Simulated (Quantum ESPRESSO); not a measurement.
**S K-edge XANES of CuS (F-43m)**

Aim: the near-edge shape at the S K edge of CuS (F-43m), and what the core hole does to it.

Program: Quantum ESPRESSO 7.5. Level of theory: X-ray absorption near-edge structure, plane-wave PAW PBEsol, one-electron final states by a Lanczos continued fraction. Results are calculated unless marked as measured.

Most raw output is cut from this account.

## Step 1: Starting point

Symmetry: F-43m, No. 216, cubic system. The conventional cell has a = 5.160 Å, b = 5.160 Å, c = 5.160 Å, α = 90.00°, β = 90.00°, γ = 90.00°. Cu has 4 S at 2.23 Å nearest. Nearest to S lie 4 Cu at 2.23 Å. Farther neighbours and most contacts between anions are not listed.

## Step 2: The field without a hole

A plain self-consistent run shows whether there is a gap, which decides the set-up of the core-hole run.

Contents of scf.in:

```
&control
   calculation='scf', prefix='x', pseudo_dir='../pp', outdir='tmp', tprnfor=.true.
/
&system
   ibrav=0, nat=2, ntyp=2, nbnd=13
   ecutwfc=45, ecutrho=260
   occupations='smearing', smearing='mv', degauss=0.015
/
&electrons
   conv_thr=2.0e-08, electron_maxstep=120
   mixing_beta=0.5
/
ATOMIC_SPECIES
Cu 1.0 Cu.pbesol-dn-kjpaw.UPF
S3 1.0 S.pbesol-nl-kjpaw.UPF
CELL_PARAMETERS angstrom
  0.00000000 2.58003011 2.58003011
  2.58003011 0.00000000 2.58003011
  2.58003011 2.58003011 0.00000000
ATOMIC_POSITIONS crystal
Cu   0.75000000 0.75000000 0.75000000
S3   0.00000000 0.00000000 0.00000000
K_POINTS automatic
9 9 9 0 0 0
```

Contents of Cu.pbesol-dn-kjpaw.ld1.in:

```
&input
   title='Cu', zed=29., rel=1, iswitch=3, dft='PBESOL',
   config='[Ar] 4s1.5 4p0 3d9.5'
/
&inputp
   file_pseudopw='Cu.pbesol-dn-kjpaw.UPF', author='',
   lpaw=.true.,
   pseudotype=3,
   lloc=-1,
   rcloc=1.9,
   which_augfun='PSQ',
   rmatch_augfun_nc=.true.,
   nlcc=.true.,
   new_core_ps=.true.,
   rcore=1.0,
   tm=.true.,
   lgipaw_reconstruction=.true., use_paw_as_gipaw=.true.
/
6
4S  1  0  1.50  0.00  1.30  2.10  0.0
4S  1  0  0.00  6.10  1.30  2.10  0.0
4P  2  1  0.00  0.00  1.30  2.10  0.0
4P  2  1  0.00  6.30  1.30  2.10  0.0
3D  3  2  9.50  0.00  1.30  1.80  0.0
3D  3  2  0.00 -0.20  1.30  1.80  0.0
```

Contents of S.pbesol-nl-kjpaw.ld1.in:

```
&input
   title='S', zed=16., rel=1, iswitch=3, dft='PBESOL',
   config='[Ne] 3s2 3p4 3d-1'
/
&inputp
   file_pseudopw='S.pbesol-nl-kjpaw.UPF', author='',
   lpaw=.true.,
   pseudotype=3,
   lloc=2,
   which_augfun='PSQ',
   rmatch_augfun_nc=.true.,
   nlcc=.true.,
   new_core_ps=.true.,
   rcore=1.5,
   tm=.true.,
   lgipaw_reconstruction=.true., use_paw_as_gipaw=.true.
/
5
3S  1  0  2.00  0.00  1.50  1.70  0.0
3S  1  0  0.00  6.00  1.50  1.70  0.0
3P  2  1  4.00  0.00  1.50  1.70  0.0
3P  2  1  0.00  3.00  1.50  1.70  0.0
3D  3  2  0.00  1.50  1.60  1.60  0.0
```

Started as:

```
$ OMP_NUM_THREADS=1 mpirun --oversubscribe --bind-to none -np 4 pw.x -nk 4 -in scf.in > scf.out
```

Elapsed: 2.9 s, on 4 MPI ranks of AMD EPYC 9R45, shared host; peak memory 0.08 GiB.

Absorbing atoms carry a label of their own (element plus a letter or digit), as the spectrum program needs them as separate species.

The mesh shows no gap, so the system is treated as a metal and the core electron is put at the Fermi level (neutral cell).

## Step 3: Spectrum without a core hole, S atom 2

This cheap baseline ignores the attraction of the hole: it shows the absorber's empty states as they are in the ground state.

The absorber has 4 Cu at 2.23 Å (tetrahedral, site symmetry -43m).

Contents of xspectra.in:

```
&input_xspectra
   calculation='xanes_dipole', edge='K'
   prefix='x', outdir='tmp', xiabs=2, xe0=6.9694
   xonly_plot=.false., x_save_file='xanes.sav'
   xniter=3000, xcheck_conv=20, xerror=0.005
   xcoordcrys=.false., xepsilon(1)=1, xepsilon(2)=0, xepsilon(3)=0
/
&plot
   xnepoint=413, xemin=-10, xemax=45, terminator=.true., cut_occ_states=.true.
   xgamma=0.4
/
&pseudos
   filecore='../S.wfc'
/
&cut_occ
   cut_desmooth=0.1, cut_stepl=0.05, cut_stepu=0.05, cut_ierror=1e-5
/
10 10 10 0 0 0
```

Started as:

```
$ OMP_NUM_THREADS=1 mpirun --oversubscribe --bind-to none -np 4 xspectra.x -nk 4 -in xspectra.in > xspectra.out
```

Run time: 15 s. Hardware: 4 MPI ranks; peak memory 0.11 GiB.

The S K spectrum, S atom 2, no core hole (energy from the energy zero of the input (xe0, at the border of filled and empty states); intensity scaled to a mean of 1 over the first 20 eV; the points at xe0, where the cut of filled states can leave a spike, are interpolated):

| E (eV) | intensity |
| --- | --- |
| -2.0 | 0.08 |
| -1.5 | 0.12 |
| -1.0 | 0.21 |
| -0.5 | 0.45 |
| 0.0 | 1.19 |
| 0.5 | 1.63 |
| 1.0 | 1.07 |
| 1.5 | 0.47 |
| 2.0 | 0.23 |
| 2.5 | 0.16 |
| 3.0 | 0.15 |
| 3.5 | 0.16 |
| 4.0 | 0.22 |
| 4.5 | 0.37 |
| 5.0 | 0.65 |
| 5.5 | 0.92 |
| 6.0 | 1.13 |
| 6.5 | 1.32 |
| 7.0 | 1.72 |
| 7.5 | 1.56 |
| 8.0 | 1.36 |
| 8.5 | 1.60 |
| 9.0 | 1.50 |
| 9.5 | 1.64 |
| 10.0 | 1.66 |
| 10.5 | 1.27 |
| 11.0 | 1.12 |
| 11.5 | 0.97 |
| 12.0 | 1.16 |
| 12.5 | 1.08 |
| 13.0 | 0.96 |
| 13.5 | 0.85 |
| 14.0 | 0.72 |
| 14.5 | 0.77 |
| 15.0 | 0.73 |
| 15.5 | 0.73 |
| 16.0 | 0.89 |
| 16.5 | 0.96 |
| 17.0 | 1.10 |
| 17.5 | 1.22 |
| 18.0 | 1.19 |
| 18.5 | 1.40 |
| 19.0 | 1.26 |
| 19.5 | 0.87 |
| 20.0 | 0.94 |
| 20.5 | 1.23 |
| 21.0 | 1.37 |
| 21.5 | 0.98 |
| 22.0 | 0.78 |
| 22.5 | 0.74 |
| 23.0 | 0.84 |
| 23.5 | 0.90 |
| 24.0 | 0.83 |
| 24.5 | 0.68 |
| 25.0 | 0.58 |
| 25.5 | 0.61 |
| 26.0 | 0.77 |
| 26.5 | 0.80 |
| 27.0 | 0.70 |
| 27.5 | 0.74 |
| 28.0 | 0.85 |
| 28.5 | 0.77 |
| 29.0 | 0.60 |
| 29.5 | 0.50 |
| 30.0 | 0.49 |
| 30.5 | 0.55 |
| 31.0 | 0.69 |
| 31.5 | 0.83 |
| 32.0 | 1.07 |

Main maxima below 24 eV (height): 0.4 eV (1.66), 7.1 eV (1.76), 8.6 eV (1.62), 9.8 eV (1.78), 18.7 eV (1.50) and 21.0 eV (1.38). A K edge sees empty p states on the absorber.

## Step 4: Another broadening

The final state's lifetime shortens with energy, so measured features broaden above the edge; the saved Lanczos coefficients are redrawn with a width that grows.

Contents of xspectra_plot.in:

```
&input_xspectra
   calculation='xanes_dipole', edge='K'
   prefix='x', outdir='tmp', xiabs=2, xe0=6.9694
   xonly_plot=.true., x_save_file='xanes.sav'
   xniter=3000, xcheck_conv=20, xerror=0.005
   xcoordcrys=.false., xepsilon(1)=1, xepsilon(2)=0, xepsilon(3)=0
/
&plot
   xnepoint=413, xemin=-10, xemax=45, terminator=.true., cut_occ_states=.true.
   gamma_mode='variable', gamma_energy(1)=4, gamma_energy(2)=25, gamma_value(1)=0.3, gamma_value(2)=2.5
/
&pseudos
   filecore='../S.wfc'
/
&cut_occ
   cut_desmooth=0.1, cut_stepl=0.05, cut_stepu=0.05, cut_ierror=1e-5
/
10 10 10 0 0 0
```

Started as:

```
$ OMP_NUM_THREADS=1 xspectra.x -in xspectra_plot.in > xspectra_plot.out
```

Run time: 6.3 s. Hardware: 1 MPI rank; peak memory 0.1 GiB.

With a Lorentzian half width 0.3 eV up to 4 eV, rising linearly to 2.5 eV at 25 eV, the maxima are 0.3 eV (1.95), 7.1 eV (1.59), 9.5 eV (1.50) and 18.3 eV (1.08).

## Step 5: Supercell without a hole, the energy reference

The photon energy needs a difference of total energies, so the cell and mesh of the coming hole run are first run without a hole.

Contents of scf.in:

```
&control
   calculation='scf', prefix='x', pseudo_dir='../pp', outdir='tmp', tprnfor=.true.
/
&system
   ibrav=0, nat=12, ntyp=2, nbnd=63
   ecutwfc=45, ecutrho=260
   occupations='smearing', smearing='mv', degauss=0.015
/
&electrons
   conv_thr=1.2e-07, electron_maxstep=120
   mixing_beta=0.5
/
ATOMIC_SPECIES
Cu 1.0 Cu.pbesol-dn-kjpaw.UPF
S 1.0 S.pbesol-nl-kjpaw.UPF
CELL_PARAMETERS angstrom
  -2.58003011 -2.58003011 -5.16006023
  -2.58003011 -2.58003011 5.16006023
  -5.16006023 2.58003011 -2.58003011
ATOMIC_POSITIONS crystal
Cu   0.87500000 0.62500000 0.00000000
Cu   0.20833333 0.62500000 0.33333333
Cu   0.37500000 0.12500000 0.00000000
Cu   0.54166667 0.62500000 0.66666667
Cu   0.70833333 0.12500000 0.33333333
Cu   0.04166667 0.12500000 0.66666667
S    0.00000000 0.00000000 0.00000000
S    0.33333333 0.00000000 0.33333333
S    0.50000000 0.50000000 0.00000000
S    0.66666667 0.00000000 0.66666667
S    0.83333333 0.50000000 0.33333333
S    0.16666667 0.50000000 0.66666667
K_POINTS automatic
5 4 5 0 0 0
```

Started as:

```
$ OMP_NUM_THREADS=1 mpirun --oversubscribe --bind-to none -np 4 pw.x -nk 4 -in scf.in > scf.out
```

Run time: 55 s. Hardware: 4 MPI ranks; peak memory 0.29 GiB.

Reference energy: -335064.210 eV with the cores included.

## Step 6: The atom with a core hole

The final state has one core electron fewer, so a PAW data set is made for an atom with that hole.

Contents of S.pbesol-nl-kjpaw-1sch.ld1.in:

```
&input
   title='S', zed=16., rel=1, iswitch=3, dft='PBESOL',
   config='1s1 2s2 2p6 3s2 3p5 3d-1'
/
&inputp
   file_pseudopw='S.pbesol-nl-kjpaw-1sch.UPF', author='',
   lpaw=.true.,
   pseudotype=3,
   lloc=2,
   which_augfun='PSQ',
   rmatch_augfun_nc=.true.,
   nlcc=.true.,
   new_core_ps=.true.,
   rcore=1.5,
   tm=.true.,
   zval=7,
   lgipaw_reconstruction=.true., use_paw_as_gipaw=.true.
/
5
3S  1  0  2.00  0.00  1.50  1.70  0.0
3S  1  0  0.00  6.00  1.50  1.70  0.0
3P  2  1  5.00  0.00  1.50  1.70  0.0
3P  2  1  0.00  3.00  1.50  1.70  0.0
3D  3  2  0.00  1.50  1.60  1.60  0.0
```

Started as:

```
$ ld1.x < S.pbesol-nl-kjpaw-1sch.ld1.in > S.pbesol-nl-kjpaw-1sch.ld1.out
```

Run time: 0.88 s. Hardware: 1 MPI rank; peak memory 0.13 GiB.

Removing the core electron and adding it to the valence shell costs the free atom 2476.3 eV.

## Step 7: Supercell with XCH, S atom 2

The holes are 6.3 Å apart. The excited electron is kept in the cell, where it fills the lowest empty states and screens the hole.

scf.in: that of step 5 with these lines changed.

```diff
@@ -4,3 +4,3 @@
 &system
-   ibrav=0, nat=12, ntyp=2, nbnd=63
+   ibrav=0, nat=12, ntyp=3, nbnd=64
    ecutwfc=45, ecutrho=260
@@ -14,2 +14,3 @@
 Cu 1.0 Cu.pbesol-dn-kjpaw.UPF
+S0 1.0 S.pbesol-nl-kjpaw-1sch.UPF
 S 1.0 S.pbesol-nl-kjpaw.UPF
@@ -26,3 +27,3 @@
 Cu   0.04166667 0.12500000 0.66666667
-S    0.00000000 0.00000000 0.00000000
+S0   0.00000000 0.00000000 0.00000000
 S    0.33333333 0.00000000 0.33333333
```

Started as:

```
$ OMP_NUM_THREADS=1 mpirun --oversubscribe --bind-to none -np 4 pw.x -nk 4 -in scf.in > scf.out
```

Run time: 58 s. Hardware: 4 MPI ranks; peak memory 0.29 GiB; 3.8 min of CPU time.

Energy with the hole: -332585.913 eV, cores included.

## Step 8: Spectrum with XCH, S atom 2

The Lanczos recursion gives the spectrum without computing empty bands; each polarisation needs a run of its own on the full k mesh. xe0 is set between filled and empty states, and states below it are cut, here at the Fermi level, which holds the excited electron. The file of filecore holds the core orbital, taken from the hole-free data set.

xspectra.in: that of step 3 with these lines changed.

```diff
@@ -2,3 +2,3 @@
    calculation='xanes_dipole', edge='K'
-   prefix='x', outdir='tmp', xiabs=2, xe0=6.9694
+   prefix='x', outdir='tmp', xiabs=2, xe0=7.0696
    xonly_plot=.false., x_save_file='xanes.sav'
@@ -17,2 +17,2 @@
 /
-10 10 10 0 0 0
+6 5 6 0 0 0
```

xspectra_1.in, as its differences from xspectra.in of step 8:

```diff
@@ -5,3 +5,3 @@
    xniter=3000, xcheck_conv=20, xerror=0.005
-   xcoordcrys=.false., xepsilon(1)=1, xepsilon(2)=0, xepsilon(3)=0
+   xcoordcrys=.false., xepsilon(1)=0, xepsilon(2)=0, xepsilon(3)=1
 /
```

Started as:

```
$ OMP_NUM_THREADS=1 mpirun --oversubscribe --bind-to none -np 4 xspectra.x -nk 4 -in xspectra.in > xspectra.out
```

Elapsed: 2.8 min, on 4 MPI ranks; peak memory 0.18 GiB; 11 min of CPU time.

The S K spectrum, S atom 2, excited-electron core hole (neutral cell) (energy from the energy zero of the input (xe0, at the border of filled and empty states); intensity scaled to a mean of 1 over the first 20 eV; the points at xe0, where the cut of filled states can leave a spike, are interpolated):

```csv
E (eV),intensity
-2.0,0.05
-1.5,0.07
-1.0,0.10
-0.5,0.20
0.0,0.48
0.5,0.63
1.0,0.42
1.5,0.19
2.0,0.13
2.5,0.13
3.0,0.15
3.5,0.22
4.0,0.37
4.5,0.67
5.0,1.18
5.5,1.56
6.0,1.79
6.5,1.96
7.0,1.87
7.5,1.52
8.0,1.61
8.5,1.62
9.0,1.52
9.5,1.43
10.0,1.22
10.5,1.02
11.0,0.97
11.5,0.93
12.0,1.04
12.5,0.99
13.0,0.85
13.5,0.71
14.0,0.69
14.5,0.77
15.0,0.72
15.5,0.88
16.0,1.09
16.5,1.19
17.0,1.24
17.5,1.25
18.0,1.31
18.5,1.29
19.0,1.08
19.5,1.00
20.0,1.14
20.5,1.13
21.0,0.97
21.5,0.84
22.0,0.77
22.5,0.80
23.0,0.84
23.5,0.76
24.0,0.70
24.5,0.63
25.0,0.64
25.5,0.75
26.0,0.81
26.5,0.81
27.0,0.86
27.5,0.82
28.0,0.82
28.5,0.74
29.0,0.61
29.5,0.60
30.0,0.65
30.5,0.85
31.0,1.05
31.5,1.29
32.0,1.47
```

Main maxima below 24 eV (height): 0.3 eV (0.65), 6.7 eV (1.99), 8.3 eV (1.65), 12.0 eV (1.05), 18.3 eV (1.31), 20.2 eV (1.15) and 22.8 eV (0.85). 

The total-energy difference is 2478.30 eV. One term is added: -16.94 eV, since the hole is spin-paired here and a spin-polarised one costs that much less in the free atom (computed apart). The photon energy is then 2461.36 eV. The functional leaves an error in such absolute values: in the free atom PBEsol prices this hole 4.4 eV below PBE (computed apart), and PBE is itself good to a few eV.

## Step 9: Another broadening

xspectra_plot.in: that of step 4 with these lines changed.

```diff
@@ -2,3 +2,3 @@
    calculation='xanes_dipole', edge='K'
-   prefix='x', outdir='tmp', xiabs=2, xe0=6.9694
+   prefix='x', outdir='tmp', xiabs=2, xe0=7.0696
    xonly_plot=.true., x_save_file='xanes.sav'
@@ -17,2 +17,2 @@
 /
-10 10 10 0 0 0
+6 5 6 0 0 0
```

Started as:

```
$ OMP_NUM_THREADS=1 xspectra.x -in xspectra_plot.in > xspectra_plot.out
```

Run time: 3.9 s. Hardware: 1 MPI rank; peak memory 0.05 GiB.

With a Lorentzian half width 0.3 eV up to 4 eV, rising linearly to 2.5 eV at 25 eV, the maxima are 0.3 eV (0.76), 6.6 eV (1.90) and 17.6 eV (1.11).

## Step 10: Spectrum with XCH, other settings, S atom 2

Another set-up is tried: k mesh from sound to 1×1×1.

xspectra.in: that of step 8 with these lines changed.

```diff
@@ -17,2 +17,2 @@
 /
-6 5 6 0 0 0
+1 1 1 0 0 0
```

Started as:

```
$ OMP_NUM_THREADS=1 mpirun --oversubscribe --bind-to none -np 4 xspectra.x -in xspectra.in > xspectra.out
```

It took 4.9 s on 4 MPI ranks; peak memory 0.14 GiB; 18 s of CPU time.

The run finished. A setting was moved off its sound value on purpose, so it serves as a test and not as the result.

The fault put into the input: the spectrum is summed over the zone centre alone.

The scaled spectrum changes by 46 % r.m.s. Another feature, at 9.2 eV (2.29), becomes the highest below 16 eV; the one at 6.7 eV (1.99) is now at 6.6 eV (2.14).

```csv
E (eV),first run,this run
-2.0,0.05,0.05
-0.5,0.20,0.13
1.0,0.42,1.66
2.5,0.13,0.20
4.0,0.37,0.19
5.5,1.56,0.73
7.0,1.87,1.64
8.5,1.62,1.66
10.0,1.22,1.10
11.5,0.93,0.36
13.0,0.85,0.49
14.5,0.77,1.02
16.0,1.09,0.51
17.5,1.25,2.40
19.0,1.08,1.43
20.5,1.13,0.53
22.0,0.77,0.27
23.5,0.76,0.18
25.0,0.64,0.85
26.5,0.81,0.39
28.0,0.82,1.46
29.5,0.60,0.88
31.0,1.05,3.60
```

## Step 11: Reference energy of the supercell

The cell and mesh change for the next run, so it gets a reference energy of its own.

Contents of scf.in:

```
&control
   calculation='scf', prefix='x', pseudo_dir='../pp', outdir='tmp', tprnfor=.true.
/
&system
   ibrav=0, nat=4, ntyp=2, nbnd=21
   ecutwfc=45, ecutrho=260
   occupations='smearing', smearing='mv', degauss=0.015
/
&electrons
   conv_thr=4.0e-08, electron_maxstep=120
   mixing_beta=0.5
/
ATOMIC_SPECIES
Cu 1.0 Cu.pbesol-dn-kjpaw.UPF
S 1.0 S.pbesol-nl-kjpaw.UPF
CELL_PARAMETERS angstrom
  0.00000000 -2.58003011 -2.58003011
  0.00000000 -2.58003011 2.58003011
  -5.16006023 0.00000000 0.00000000
ATOMIC_POSITIONS crystal
Cu   0.50000000 0.00000000 0.25000000
Cu   0.00000000 0.50000000 0.75000000
S    0.00000000 0.00000000 0.00000000
S    0.50000000 0.50000000 0.50000000
K_POINTS automatic
7 7 5 0 0 0
```

Started as:

```
$ OMP_NUM_THREADS=1 mpirun --oversubscribe --bind-to none -np 4 pw.x -nk 4 -in scf.in > scf.out
```

It took 4.8 s on 4 MPI ranks; peak memory 0.1 GiB.

## Step 12: Supercell with XCH, S atom 2

A smaller cell brings the holes closer; here they are 3.6 Å apart.

Changed against the first core-hole run: supercell atoms from 12 to 4.

scf.in: that of step 11 with these lines changed.

```diff
@@ -4,3 +4,3 @@
 &system
-   ibrav=0, nat=4, ntyp=2, nbnd=21
+   ibrav=0, nat=4, ntyp=3, nbnd=22
    ecutwfc=45, ecutrho=260
@@ -14,2 +14,3 @@
 Cu 1.0 Cu.pbesol-dn-kjpaw.UPF
+S0 1.0 S.pbesol-nl-kjpaw-1sch.UPF
 S 1.0 S.pbesol-nl-kjpaw.UPF
@@ -22,3 +23,3 @@
 Cu   0.00000000 0.50000000 0.75000000
-S    0.00000000 0.00000000 0.00000000
+S0   0.00000000 0.00000000 0.00000000
 S    0.50000000 0.50000000 0.50000000
```

Wall time 4.7 s (4 MPI ranks); peak memory 0.1 GiB; 18 s of CPU time.

## Step 13: Spectrum with XCH, S atom 2

Changed against the first core-hole run: supercell atoms from 12 to 4.

xspectra.in: that of step 10 with these lines changed.

```diff
@@ -2,3 +2,3 @@
    calculation='xanes_dipole', edge='K'
-   prefix='x', outdir='tmp', xiabs=2, xe0=7.0696
+   prefix='x', outdir='tmp', xiabs=2, xe0=7.3373
    xonly_plot=.false., x_save_file='xanes.sav'
@@ -17,2 +17,2 @@
 /
-1 1 1 0 0 0
+8 8 6 0 0 0
```

Started as:

```
$ OMP_NUM_THREADS=1 mpirun --oversubscribe --bind-to none -np 4 xspectra.x -nk 4 -in xspectra.in > xspectra.out
```

Wall time 31 s (4 MPI ranks); peak memory 0.09 GiB; 2.1 min of CPU time.

These settings depart from the first run's and aren't meant as converged.

Against the first run the r.m.s. difference is 13 %. The highest intensity below 16 eV goes from 6.7 eV (1.99) to 6.3 eV (2.01).

| E (eV) | first run | this run |
| --- | --- | --- |
| -2.0 | 0.05 | 0.05 |
| -0.5 | 0.20 | 0.20 |
| 1.0 | 0.42 | 0.22 |
| 2.5 | 0.13 | 0.17 |
| 4.0 | 0.37 | 0.67 |
| 5.5 | 1.56 | 1.64 |
| 7.0 | 1.87 | 1.39 |
| 8.5 | 1.62 | 1.50 |
| 10.0 | 1.22 | 1.20 |
| 11.5 | 0.93 | 0.86 |
| 13.0 | 0.85 | 0.64 |
| 14.5 | 0.77 | 0.69 |
| 16.0 | 1.09 | 1.08 |
| 17.5 | 1.25 | 1.38 |
| 19.0 | 1.08 | 1.14 |
| 20.5 | 1.13 | 0.97 |
| 22.0 | 0.77 | 0.76 |
| 23.5 | 0.76 | 0.73 |
| 25.0 | 0.64 | 0.78 |
| 26.5 | 0.81 | 0.89 |
| 28.0 | 0.82 | 0.67 |
| 29.5 | 0.60 | 0.67 |
| 31.0 | 1.05 | 1.26 |

## Step 14: What the core hole does

Both curves are counted from their own zero, so only the shift of weight within the empty states shows.

| E (eV) | no hole | XCH |
| --- | --- | --- |
| -2.0 | 0.08 | 0.05 |
| -1.0 | 0.21 | 0.10 |
| 0.0 | 1.19 | 0.48 |
| 1.0 | 1.07 | 0.42 |
| 2.0 | 0.23 | 0.13 |
| 3.0 | 0.15 | 0.15 |
| 4.0 | 0.22 | 0.37 |
| 5.0 | 0.65 | 1.18 |
| 6.0 | 1.13 | 1.79 |
| 7.0 | 1.72 | 1.87 |
| 8.0 | 1.36 | 1.61 |
| 9.0 | 1.50 | 1.52 |
| 10.0 | 1.66 | 1.22 |
| 11.0 | 1.12 | 0.97 |
| 12.0 | 1.16 | 1.04 |
| 13.0 | 0.96 | 0.85 |
| 14.0 | 0.72 | 0.69 |
| 15.0 | 0.73 | 0.72 |
| 16.0 | 0.89 | 1.09 |
| 17.0 | 1.10 | 1.24 |
| 18.0 | 1.19 | 1.31 |
| 19.0 | 1.26 | 1.08 |
| 20.0 | 0.94 | 1.14 |
| 21.0 | 1.37 | 0.97 |
| 22.0 | 0.78 | 0.77 |
| 23.0 | 0.84 | 0.84 |
| 24.0 | 0.83 | 0.70 |
| 25.0 | 0.58 | 0.64 |
| 26.0 | 0.77 | 0.81 |
| 27.0 | 0.70 | 0.86 |
| 28.0 | 0.85 | 0.82 |
| 29.0 | 0.60 | 0.61 |
| 30.0 | 0.49 | 0.65 |
| 31.0 | 0.69 | 1.05 |
| 32.0 | 1.07 | 1.47 |

With each curve scaled to its own mean, the area from −2 to 6 eV with the hole is 3.7 against 4.3, and the centre of weight from −1 to 20 eV moves by +0.5 eV (first and strongest maxima below 20 eV: 0.4 eV (1.66), 7.1 eV (1.76) and 9.8 eV (1.78) without the hole, 0.3 eV (0.65), 6.7 eV (1.99), 8.3 eV (1.65) and 18.3 eV (1.31) with it): the near-edge weight falls against the higher-lying part.

## Step 15: Outcome

| Item | Value |
| --- | --- |
| absorber and edge | S K, atom 2 of the ground-state input (counted from 1) |
| surroundings | 4 Cu at 2.23 Å (tetrahedral, site symmetry -43m) |
| highest intensity below 16 eV | 6.7 eV above the zero, height 1.99 |
| photon energy of the zero, with the added terms | 2461.4 eV (raw 2478.3 eV; PBEsol puts this hole about 4 eV below PBE, itself good to a few eV) |

**Reading.** The S K edge of atom 2, with 4 Cu at 2.23 Å (tetrahedral, site symmetry -43m), has its highest intensity of the first 16 eV at 6.7 eV above the zero, near 2468 eV in photon energy (PBEsol puts this hole about 4 eV below PBE, itself good to a few eV), 2.0 times the mean level of the first 20 eV (Lorentzian half width 0.4 eV). With each curve scaled to its own mean, the area from −2 to 6 eV with the hole is 3.7 against 4.3, and the centre of weight from −1 to 20 eV moves by +0.5 eV (first and strongest maxima below 20 eV: 0.4 eV (1.66), 7.1 eV (1.76) and 9.8 eV (1.78) without the hole, 0.3 eV (0.65), 6.7 eV (1.99), 8.3 eV (1.65) and 18.3 eV (1.31) with it): the near-edge weight falls against the higher-lying part. A cell with holes 3.6 Å apart changes the curve by 13 % r.m.s. (10 % after the best shift). The primitive cell holds an odd number of electrons, so a spin-paired run has to come out metallic; that is right for a metal, but some such compounds are magnetic or distorted insulators. The holes are only 6.3 Å apart, so the shape is probably not converged with cell size; no larger cell was run here. Lifetime broadening is put in by hand, and intensities beyond about 20 eV depend on it and on the partial waves. The structure is a computed Materials Project entry and may be a hypothetical form.

[Logs are printed without paths, hosts, clocks, repeated set-up lines and the standing remarks that a program may print on its own settings, such as how far it seeks lower states.]

[Hosts, paths, dates, database ids (printed as entryN), source tags and the programs' standing remarks are cut or masked in the printed files.]

[Lists of maxima count a maximum above −3 eV only where it reaches 4 % of the highest in the window and stands out from its surroundings by 2 % of it (1.5 % where it reaches 55 %); shoulders and weaker maxima are passed over, and of the rest the first, up to two pre-edge ones and the few strongest are named.]
